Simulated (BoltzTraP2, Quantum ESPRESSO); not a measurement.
# InP: deformation potentials from strained cells

What does a small strain do to the gap and valleys of InP?

Program: Quantum ESPRESSO 7.5. Level of theory: DFT LDA, scalar-relativistic, plane waves, GBRV ultrasoft pseudopotentials. Results are calculated unless marked as measured.

The database entry behind the starting cell differs from later determinations by our own check (0.1 to 0.3 % short, probably kX units), so it need not match the best structure at ambient conditions.

## Step 1: Set-up

It takes space group F-43m (No. 216, cubic). The conventional cell has a = 5.861 Å, b = 5.861 Å, c = 5.861 Å, α = 90.00°, β = 90.00°, γ = 90.00°. In has 4 P at 2.54 Å nearest. Nearest to P lie 4 In at 2.54 Å. Farther neighbours are not listed.

## Step 2: Ground state

The self-consistent density of the unstrained cell, on which its band runs build.

scf.in

```
&control
   calculation = 'scf'
   prefix = 'x'
   outdir = './tmp'
   pseudo_dir = './pseudo'
   tprnfor = .true.
   tstress = .true.
/
&system
   ibrav = 0
   nat = 2
   ntyp = 2
   ecutwfc = 40.0
   ecutrho = 240.0
   occupations = 'fixed'
   nbnd = 11
/
&electrons
   conv_thr = 1.0d-12
   mixing_beta = 0.7
   electron_maxstep = 100
/
ATOMIC_SPECIES
 In    114.8180  In.upf
 P      30.9738  P.upf
CELL_PARAMETERS angstrom
     0.000000000    2.930500000    2.930500000
     2.930500000    0.000000000    2.930500000
     2.930500000    2.930500000    0.000000000
ATOMIC_POSITIONS crystal
 In     0.000000000   0.000000000   0.000000000
 P      0.250000000   0.250000000   0.250000000
K_POINTS automatic
 10 10 10 0 0 0
```

Command:

```console
> OMP_NUM_THREADS=1 mpirun -n 4 pw.x -nk 4 -in scf.in > scf.out
```

Log:

```text
Program PWSCF v.7.5

     This program is part of the open-source Quantum ESPRESSO suite
     for quantum simulation of materials; please cite
         "P. Giannozzi et al., J. Phys.:Condens. Matter 21 395502 (2009);
         "P. Giannozzi et al., J. Phys.:Condens. Matter 29 465901 (2017);
         "P. Giannozzi et al., J. Chem. Phys. 152 154105 (2020);
     in publications or presentations arising from this work. More details at

     Message from routine setup:
[...]
Total force =     0.000000     Total SCF correction =     0.000000

     Computing stress (Cartesian axis) and pressure

          total   stress  (Ry/bohr**3)                   (kbar)     P=      -18.60
  -0.00012645   0.00000000   0.00000000          -18.60        0.00        0.00
  -0.00000000  -0.00012645   0.00000000           -0.00      -18.60        0.00
   0.00000000   0.00000000  -0.00012645            0.00        0.00      -18.60

     Writing all to output data dir ./tmp/x.save/ :
     XML data file, charge density, pseudopotentials, collected wavefunctions

   JOB DONE.
[key lines of the parts left out:]
!    total energy              =    -148.70343246 Ry
convergence has been achieved in  12 iterations
```

The job ended after 4.8 s (4 MPI ranks of Arm Neoverse V2, shared host; peak memory 0.08 GiB; 19 s of CPU time).

Numbers from this step:

```yaml
free_energy: -2023.2133 eV
energy_per_atom: -1011.6066 eV
volume_per_atom: 25.17 Å³
pressure: -1.86 GPa
gap_on_the_ground_state_mesh: 0.4574 eV
```

At this level the gap is 0.46 eV on the k-mesh of the self-consistent run, which can miss the band edges.

## Step 3: Curvature at the band edges

Central differences along 13 directions give the curvature at each extremum. Two step lengths are used, which the caption names.

bands.in

```
&control
  verbosity = 'high'
   calculation = 'bands'
   prefix = 'x'
   outdir = './tmp'
   pseudo_dir = './pseudo'
/
&system
  nbnd = 17
   ibrav = 0
   nat = 2
   ntyp = 2
   ecutwfc = 40.0
   ecutrho = 240.0
   occupations = 'fixed'
/
&electrons
  diago_full_acc = .true.
  diago_thr_init = 1.0d-9
   conv_thr = 1.0d-12
   mixing_beta = 0.7
   electron_maxstep = 100
/
ATOMIC_SPECIES
 In    114.8180  In.upf
 P      30.9738  P.upf
CELL_PARAMETERS angstrom
     0.000000000    2.930500000    2.930500000
     2.930500000    0.000000000    2.930500000
     2.930500000    2.930500000    0.000000000
ATOMIC_POSITIONS crystal
 In     0.000000000   0.000000000   0.000000000
 P      0.250000000   0.250000000   0.250000000
K_POINTS crystal
 159
   0.000000000  0.000000000  0.000000000 1
   0.000000000  0.003731228  0.003731228 1
   0.003731228  0.000000000  0.003731228 1
   0.003731228  0.003731228  0.000000000 1
   0.002638377  0.002638377  0.005276754 1
  -0.002638377  0.002638377  0.000000000 1
   0.002638377  0.005276754  0.002638377 1
  -0.002638377  0.000000000  0.002638377 1
      [... 151 more points cut here ...]
```

Command:

```console
> OMP_NUM_THREADS=1 mpirun -n 4 pw.x -nk 4 -in bands.in > bands.out
```

Log:

```text
[banner, memory and clock lines left out]
Program PWSCF v.7.5

     Atomic positions and unit cell read from directory:
     ./tmp/x.save/

     Message from routine setup:
     using ibrav=0 with symmetry is DISCOURAGED, use correct ibrav instead

     G-vector sticks info

     bravais-lattice index     =            0
     lattice parameter (alat)  =       7.8317  a.u.
     unit-cell volume          =     339.6658 (a.u.)^3
     number of atoms/cell      =            2
     number of atomic types    =            2
     number of electrons       =        18.00
[...]
k = 0.0053-0.0000 0.0000 (  1459 PWs)   bands (ev):

    -7.4230  -7.4230  -7.4230  -7.2683  -7.2682  -4.8393   6.7276   6.7337
[...]
17.7281

          k =-0.0000 0.0053 0.0000 (  1459 PWs)   bands (ev):

[...]
17.7281

          k = 0.0000-0.0000 0.0053 (  1459 PWs)   bands (ev):

[...]
17.7281

     [... levels at further points cut ...]
          k = 0.0114-0.0114-0.0114 (  1459 PWs)   bands (ev):

    -7.4234  -7.4229  -7.4229  -7.2682  -7.2682  -4.8365   6.6463   6.7306
     6.7306   7.2700  10.6762  10.6819  10.6819  14.9859  16.1395  16.1395
    17.7091

     XML data file, pseudopotentials, collected wavefunctions
```

Wall time 12 s (4 MPI ranks); peak memory 0.08 GiB; 48 s of CPU time.

This step gave:

```yaml
gap: 0.4573 eV
least_direct_gap_at_the_extrema: 0.4573 eV
```

Principal masses from central differences at 0.008 and 0.03 1/Å; none where several bands meet, where no mass tensor could be fitted or where the gap at the point is too small for a parabola; 0.04 and 0.08 1/Å away from Γ, where the plane-wave count jumps with k. Band extrema:

```
      band  point  k1  k2   k3  valleys in the zone  degeneracy  E - E_VBM (eV)  direct gap there (eV)  m1 (m_e)  m2 (m_e)  m3 (m_e)  DOS mass of one valley (m_e)  conductivity mass (m_e)  non-parabolicity (1/eV)
conduction      Γ   0   0    0                    1           1          0.4573                 0.4573    0.0371    0.0371    0.0371                        0.0371                   0.0371                      2.2
conduction      L   0   0  0.5                    4           1           1.293                  2.292     0.135     0.135      2.03                         0.333                    0.196                        -
   valence      Γ   0   0    0                    1           3               0                 0.4573         -         -         -                             -                        -                        -
```

The refined gap is 0.457 eV, within a few meV of the value on the ground-state mesh. The valence top is threefold here, which spin–orbit coupling would split.

## Step 4: Ground state of the strained cell: uniform, +1 %

Uniform scaling of the cell gives the volume potentials and the stiffness against it.

The cell differs from the one that the last finished run ended in (a 4.144 → 4.186 Å, b 4.144 → 4.186 Å, c 4.144 → 4.186 Å).

scf.in: that of step 2 with these lines changed.

```diff
@@ -18,3 +18,3 @@
 &electrons
-   conv_thr = 1.0d-12
+   conv_thr = 1.0d-10
    mixing_beta = 0.7
@@ -26,5 +26,5 @@
 CELL_PARAMETERS angstrom
-     0.000000000    2.930500000    2.930500000
-     2.930500000    0.000000000    2.930500000
-     2.930500000    2.930500000    0.000000000
+     0.000000000    2.959805000    2.959805000
+     2.959805000    0.000000000    2.959805000
+     2.959805000    2.959805000    0.000000000
 ATOMIC_POSITIONS crystal
@@ -33,2 +33,2 @@
 K_POINTS automatic
- 10 10 10 0 0 0
+ 8 8 8 0 0 0
```

Command:

```console
> OMP_NUM_THREADS=1 mpirun -n 4 pw.x -nk 4 -in scf.in > scf.out
```

Log:

```text
[banner, memory and clock lines left out]
Program PWSCF v.7.5

     Message from routine setup:
     using ibrav=0 with symmetry is DISCOURAGED, use correct ibrav instead

     G-vector sticks info

     bravais-lattice index     =            0
     lattice parameter (alat)  =       7.9100  a.u.
     unit-cell volume          =     349.9580 (a.u.)^3
     number of atoms/cell      =            2
     number of atomic types    =            2
     number of electrons       =        18.00
[...]
atom    2 type  2   force =    -0.00000000    0.00000000    0.00000000

     Total force =     0.000000     Total SCF correction =     0.000000

     Computing stress (Cartesian axis) and pressure

          total   stress  (Ry/bohr**3)                   (kbar)     P=      -36.66
  -0.00024919   0.00000000   0.00000000          -36.66        0.00        0.00
   0.00000000  -0.00024919   0.00000000            0.00      -36.66        0.00
  -0.00000000   0.00000000  -0.00024919           -0.00        0.00      -36.66

     XML data file, charge density, pseudopotentials, collected wavefunctions
[key lines of the parts left out:]
!    total energy              =    -148.70173194 Ry
convergence has been achieved in  10 iterations
```

Run time: 3.4 s. Hardware: 4 MPI ranks; peak memory 0.25 GiB; 13 s of CPU time.

The run ends at a pressure of -3.67 GPa.

## Step 5: Strained cell: uniform, +1 %

The levels at the band extrema in this cell.

bands.in

```
&control
  verbosity = 'high'
   calculation = 'bands'
   prefix = 'x'
   outdir = './tmp'
   pseudo_dir = './pseudo'
/
&system
  nbnd = 17
   ibrav = 0
   nat = 2
   ntyp = 2
   ecutwfc = 40.0
   ecutrho = 240.0
   occupations = 'fixed'
/
&electrons
  diago_full_acc = .true.
  diago_thr_init = 1.0d-9
   conv_thr = 1.0d-10
   mixing_beta = 0.7
   electron_maxstep = 100
/
ATOMIC_SPECIES
 In    114.8180  In.upf
 P      30.9738  P.upf
CELL_PARAMETERS angstrom
     0.000000000    2.959805000    2.959805000
     2.959805000    0.000000000    2.959805000
     2.959805000    2.959805000    0.000000000
ATOMIC_POSITIONS crystal
 In     0.000000000   0.000000000   0.000000000
 P      0.250000000   0.250000000   0.250000000
K_POINTS crystal
 2
   0.000000000  0.000000000  0.000000000 1
   0.000000000  0.000000000  0.000000000 1
```

Command:

```console
> OMP_NUM_THREADS=1 mpirun -n 4 pw.x -nk 4 -in bands.in > bands.out
```

Log:

```text
[banner, memory and clock lines left out]
Program PWSCF v.7.5

     Atomic positions and unit cell read from directory:
     ./tmp/x.save/

     Message from routine setup:
     using ibrav=0 with symmetry is DISCOURAGED, use correct ibrav instead

     Message from routine divide_et_impera:
     suboptimal parallelization: some nodes have no k-points

     G-vector sticks info

     bravais-lattice index     =            0
     lattice parameter (alat)  =       7.9100  a.u.
     unit-cell volume          =     349.9580 (a.u.)^3
     number of atoms/cell      =            2
[...]
Davidson diagonalization with overlap

     Computing kpt #:     1  of     1 on this pool

     ethr =  1.00E-09,  avg # of iterations = 26.0

     End of band structure calculation

          k = 0.0000 0.0000 0.0000 (  1459 PWs)   bands (ev):

    -7.7354  -7.7354  -7.7354  -7.5951  -7.5951  -5.0101   6.3619   6.3619
     6.3619   6.6585  10.3029  10.3029  10.3029  14.4567  15.7402  15.7402
    17.2856

          k = 0.0000 0.0000 0.0000 (  1459 PWs)   bands (ev):

    -7.7354  -7.7354  -7.7354  -7.5951  -7.5951  -5.0101   6.3619   6.3619
     6.3619   6.6585  10.3029  10.3029  10.3029  14.4567  15.7402  15.7402
    17.2856

     XML data file, pseudopotentials, collected wavefunctions
```

Wall time 1.1 s (4 MPI ranks); peak memory 0.25 GiB.

From the highest filled level of the list; bands 1 to 9 are filled. Levels at the listed points:

```
k1  k2  k3  band 7 (eV)  band 8 (eV)  band 9 (eV)  band 10 (eV)  band 11 (eV)  band 12 (eV)
 0   0   0            0            0            0        0.2967         3.941         3.941
 0   0   0            0            0            0        0.2967         3.941         3.941
```

## Step 6: Ground state of the strained cell: uniform, -1 %

The opposite sign, so that central differences cancel the even orders.

The cell differs from the one that the last finished run ended in (a 4.186 → 4.103 Å, b 4.186 → 4.103 Å, c 4.186 → 4.103 Å).

scf.in: that of step 4 with these lines changed.

```diff
@@ -26,5 +26,5 @@
 CELL_PARAMETERS angstrom
-     0.000000000    2.959805000    2.959805000
-     2.959805000    0.000000000    2.959805000
-     2.959805000    2.959805000    0.000000000
+     0.000000000    2.901195000    2.901195000
+     2.901195000    0.000000000    2.901195000
+     2.901195000    2.901195000    0.000000000
 ATOMIC_POSITIONS crystal
```

Command:

```console
> OMP_NUM_THREADS=1 mpirun -n 4 pw.x -nk 4 -in scf.in > scf.out
```

Log:

```text
[banner, memory and clock lines left out]
Program PWSCF v.7.5

     Message from routine setup:
     using ibrav=0 with symmetry is DISCOURAGED, use correct ibrav instead

     G-vector sticks info

     bravais-lattice index     =            0
     lattice parameter (alat)  =       7.7534  a.u.
     unit-cell volume          =     329.5774 (a.u.)^3
     number of atoms/cell      =            2
     number of atomic types    =            2
     number of electrons       =        18.00
[...]
atom    2 type  2   force =     0.00000000   -0.00000000    0.00000000

     Total force =     0.000000     Total SCF correction =     0.000000

     Computing stress (Cartesian axis) and pressure

          total   stress  (Ry/bohr**3)                   (kbar)     P=        2.28
   0.00001552  -0.00000000  -0.00000000            2.28       -0.00       -0.00
  -0.00000000   0.00001552  -0.00000000           -0.00        2.28       -0.00
  -0.00000000  -0.00000000   0.00001552           -0.00       -0.00        2.28

     XML data file, charge density, pseudopotentials, collected wavefunctions
[key lines of the parts left out:]
!    total energy              =    -148.70343564 Ry
convergence has been achieved in  10 iterations
```

Elapsed: 3.3 s, on 4 MPI ranks; peak memory 0.25 GiB; 13 s of CPU time.

The run ends at a pressure of 0.23 GPa.

## Step 7: Strained cell: uniform, -1 %

bands.in: that of step 5 with these lines changed.

```diff
@@ -27,5 +27,5 @@
 CELL_PARAMETERS angstrom
-     0.000000000    2.959805000    2.959805000
-     2.959805000    0.000000000    2.959805000
-     2.959805000    2.959805000    0.000000000
+     0.000000000    2.901195000    2.901195000
+     2.901195000    0.000000000    2.901195000
+     2.901195000    2.901195000    0.000000000
 ATOMIC_POSITIONS crystal
```

Command:

```console
> OMP_NUM_THREADS=1 mpirun -n 4 pw.x -nk 4 -in bands.in > bands.out
```

Log:

```text
[banner, memory and clock lines left out]
Program PWSCF v.7.5

     Atomic positions and unit cell read from directory:
     ./tmp/x.save/

     Message from routine setup:
     using ibrav=0 with symmetry is DISCOURAGED, use correct ibrav instead

     Message from routine divide_et_impera:
     suboptimal parallelization: some nodes have no k-points

     G-vector sticks info

     bravais-lattice index     =            0
     lattice parameter (alat)  =       7.7534  a.u.
     unit-cell volume          =     329.5774 (a.u.)^3
     number of atoms/cell      =            2
[...]
Davidson diagonalization with overlap

     Computing kpt #:     1  of     1 on this pool

     ethr =  1.00E-09,  avg # of iterations = 26.0

     End of band structure calculation

          k = 0.0000 0.0000 0.0000 (  1411 PWs)   bands (ev):

    -7.1023  -7.1023  -7.1023  -6.9316  -6.9316  -4.6606   7.1268   7.1268
     7.1268   7.7441  11.0642  11.0642  11.0642  15.5012  16.6009  16.6009
    18.1851

          k = 0.0000 0.0000 0.0000 (  1411 PWs)   bands (ev):

    -7.1023  -7.1023  -7.1023  -6.9316  -6.9316  -4.6606   7.1268   7.1268
     7.1268   7.7441  11.0642  11.0642  11.0642  15.5012  16.6009  16.6009
    18.1851

     XML data file, pseudopotentials, collected wavefunctions
```

Wall time 1.1 s (4 MPI ranks); peak memory 0.25 GiB; 4.2 s of CPU time.

From the highest filled level of the list; bands 1 to 9 are filled. Levels at the listed points:

```
k1  k2  k3  band 7 (eV)  band 8 (eV)  band 9 (eV)  band 10 (eV)  band 11 (eV)  band 12 (eV)
 0   0   0            0            0            0        0.6174         3.937         3.937
 0   0   0            0            0            0        0.6174         3.937         3.937
```

## Step 8: Ground state of the strained cell: along z, +1 %

A stretch along z lowers the symmetry: it can split degenerate edges and shift valleys on the z axis against those on x and y.

The cell differs from the one that the last finished run ended in (a 4.103 → 4.165 Å, b 4.103 → 4.165 Å, c 4.103 → 4.144 Å, γ 60.0 → 59.7°).

scf.in: that of step 6 with these lines changed.

```diff
@@ -26,5 +26,5 @@
 CELL_PARAMETERS angstrom
-     0.000000000    2.901195000    2.901195000
-     2.901195000    0.000000000    2.901195000
-     2.901195000    2.901195000    0.000000000
+     0.000000000    2.930500000    2.959805000
+     2.930500000    0.000000000    2.959805000
+     2.930500000    2.930500000    0.000000000
 ATOMIC_POSITIONS crystal
```

Command:

```console
> OMP_NUM_THREADS=1 mpirun -n 4 pw.x -nk 4 -in scf.in > scf.out
```

Log:

```text
[banner, memory and clock lines left out]
Program PWSCF v.7.5

     Message from routine setup:
     using ibrav=0 with symmetry is DISCOURAGED, use correct ibrav instead

     G-vector sticks info

     bravais-lattice index     =            0
     lattice parameter (alat)  =       7.8709  a.u.
     unit-cell volume          =     343.0624 (a.u.)^3
     number of atoms/cell      =            2
     number of atomic types    =            2
     number of electrons       =        18.00
[...]
atom    2 type  2   force =     0.00000000    0.00000000    0.00000000

     Total force =     0.000000     Total SCF correction =     0.000000

     Computing stress (Cartesian axis) and pressure

          total   stress  (Ry/bohr**3)                   (kbar)     P=      -24.98
  -0.00015956  -0.00000000   0.00000000          -23.47       -0.00        0.00
  -0.00000000  -0.00015956  -0.00000000           -0.00      -23.47       -0.00
  -0.00000000  -0.00000000  -0.00019040           -0.00       -0.00      -28.01

     XML data file, charge density, pseudopotentials, collected wavefunctions
[key lines of the parts left out:]
!    total energy              =    -148.70286739 Ry
convergence has been achieved in  10 iterations
```

The job ended after 4.9 s (4 MPI ranks; peak memory 0.25 GiB; 19 s of CPU time).

The run ends at a pressure of -2.50 GPa.

## Step 9: Strained cell: along z, +1 %

bands.in: that of step 7 with these lines changed.

```diff
@@ -27,5 +27,5 @@
 CELL_PARAMETERS angstrom
-     0.000000000    2.901195000    2.901195000
-     2.901195000    0.000000000    2.901195000
-     2.901195000    2.901195000    0.000000000
+     0.000000000    2.930500000    2.959805000
+     2.930500000    0.000000000    2.959805000
+     2.930500000    2.930500000    0.000000000
 ATOMIC_POSITIONS crystal
```

Command:

```console
> OMP_NUM_THREADS=1 mpirun -n 4 pw.x -nk 4 -in bands.in > bands.out
```

Log:

```text
[banner, memory and clock lines left out]
Program PWSCF v.7.5

     Atomic positions and unit cell read from directory:
     ./tmp/x.save/

     Message from routine setup:
     using ibrav=0 with symmetry is DISCOURAGED, use correct ibrav instead

     Message from routine divide_et_impera:
     suboptimal parallelization: some nodes have no k-points

     G-vector sticks info

     bravais-lattice index     =            0
     lattice parameter (alat)  =       7.8709  a.u.
     unit-cell volume          =     343.0624 (a.u.)^3
     number of atoms/cell      =            2
[...]
Davidson diagonalization with overlap

     Computing kpt #:     1  of     1 on this pool

     ethr =  1.00E-09,  avg # of iterations = 40.0

     End of band structure calculation

          k = 0.0000 0.0000 0.0000 (  1459 PWs)   bands (ev):

    -7.5307  -7.5267  -7.5267  -7.3786  -7.3781  -4.8958   6.5773   6.6257
     6.6257   7.0125  10.5462  10.5462  10.5628  14.7952  15.9428  16.0964
    17.4386

          k = 0.0000 0.0000 0.0000 (  1459 PWs)   bands (ev):

    -7.5307  -7.5267  -7.5267  -7.3786  -7.3781  -4.8958   6.5773   6.6257
     6.6257   7.0125  10.5462  10.5462  10.5628  14.7952  15.9428  16.0964
    17.4386

     XML data file, pseudopotentials, collected wavefunctions
```

Wall time 1.2 s (4 MPI ranks); peak memory 0.25 GiB; 4.3 s of CPU time.

From the highest filled level of the list; bands 1 to 9 are filled. Levels at the listed points:

```
k1  k2  k3  band 7 (eV)  band 8 (eV)  band 9 (eV)  band 10 (eV)  band 11 (eV)  band 12 (eV)
 0   0   0      -0.0484            0            0        0.3868         3.921         3.921
 0   0   0      -0.0484            0            0        0.3868         3.921         3.921
```

(Continued in part 2 of 2.)

[Launcher and loader lines and one remark on files are left out of these logs.]

[Logs are printed without paths, hosts, clocks, repeated set-up lines and the standing remarks that a program may print on its own settings, such as how far it seeks lower states.]

[Hosts, paths, dates, database ids (printed as entryN), source tags and the programs' standing remarks are cut or masked in the printed files.]
